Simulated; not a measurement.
Planning a run of the program on ZrO2 (P2_1/c). The input:

```yaml
crystal:
  lattice:
    - [5.1487, 0.0, 0.0]
    - [0.0, 5.2023, 0.0]
    - [-0.8477618041, 0.0, 5.2551587544]
  atoms:
    - { symbol: Zr, position: [0.2762, 0.0397, 0.209] }
    - { symbol: Zr, position: [0.7238, 0.5397, 0.291] }
    - { symbol: Zr, position: [0.7238, 0.9603, 0.791] }
    - { symbol: Zr, position: [0.2762, 0.4603, 0.709] }
    - { symbol: O, position: [0.449, 0.7559, 0.4792] }
    - { symbol: O, position: [0.551, 0.2559, 0.0208] }
    - { symbol: O, position: [0.551, 0.2441, 0.5208] }
    - { symbol: O, position: [0.449, 0.7441, 0.9792] }
    - { symbol: O, position: [0.0694, 0.3315, 0.3463] }
    - { symbol: O, position: [0.9306, 0.8315, 0.1537] }
    - { symbol: O, position: [0.9306, 0.6685, 0.6537] }
    - { symbol: O, position: [0.0694, 0.1685, 0.8463] }
kpoints:
  mp_grid: { grid: [4, 4, 4] }
  band_path:
    path:
      - [0.0, 0.0, 0.0]
      - [0.0, 0.5, 0.0]
      - [0.0, 0.5, 0.5]
      - [0.0, 0.0, 0.5]
      - [-0.5, 0.0, 0.5]
      - [-0.5, 0.5, 0.5]
      - [-0.5, 0.5, 0.0]
      - [-0.5, 0.0, 0.0]
    npoints: 1
hamiltonian:
  xc: hse06
scf:
  occupations: { method: fixed }
  n_extra_bands: 16
magnetization:
  noncollinear: true
  spin_orbit: true
output:
  eigenvalues: true
```

```sh
dft run input.yaml --threads 32 --pin off --max-ram 129024MiB --backend cuda --events-out ev --progress --plain --runs-dir out --devices 1 --max-vram 157GiB  # rebuilt from the run's record
```

Question: Estimate wall time and host memory on 1 × NVIDIA GB200 with 32 threads of Arm Neoverse V2, shared host.

It took 40 s; on shared hardware allow 20 s to 79 s. Peak host memory was 5.1 GiB. The sizes that set the cost: 2755 plane waves a state, 30 irreducible k points and 17 SCF cycles.

Exact exchange couples every pair of k points and filled bands, so it costs far more than a semilocal run.

[Paths, hosts, dates, memory and timing lines, banners, echoed tables and standing remarks are left out of the program output.]

[Logs are printed without paths, hosts, clocks, repeated set-up lines and the standing remarks that a program may print on its own settings, such as how far it seeks lower states.]

[Runs of the session that timed out or met a known fault of the program may be left out.]

[Cells called generated may have been cut or substituted from an entry of the Crystallography Open Database or the Materials Project.]

[Hosts, paths, dates, database ids (printed as entryN), source tags and the programs' standing remarks are cut or masked in the printed files.]
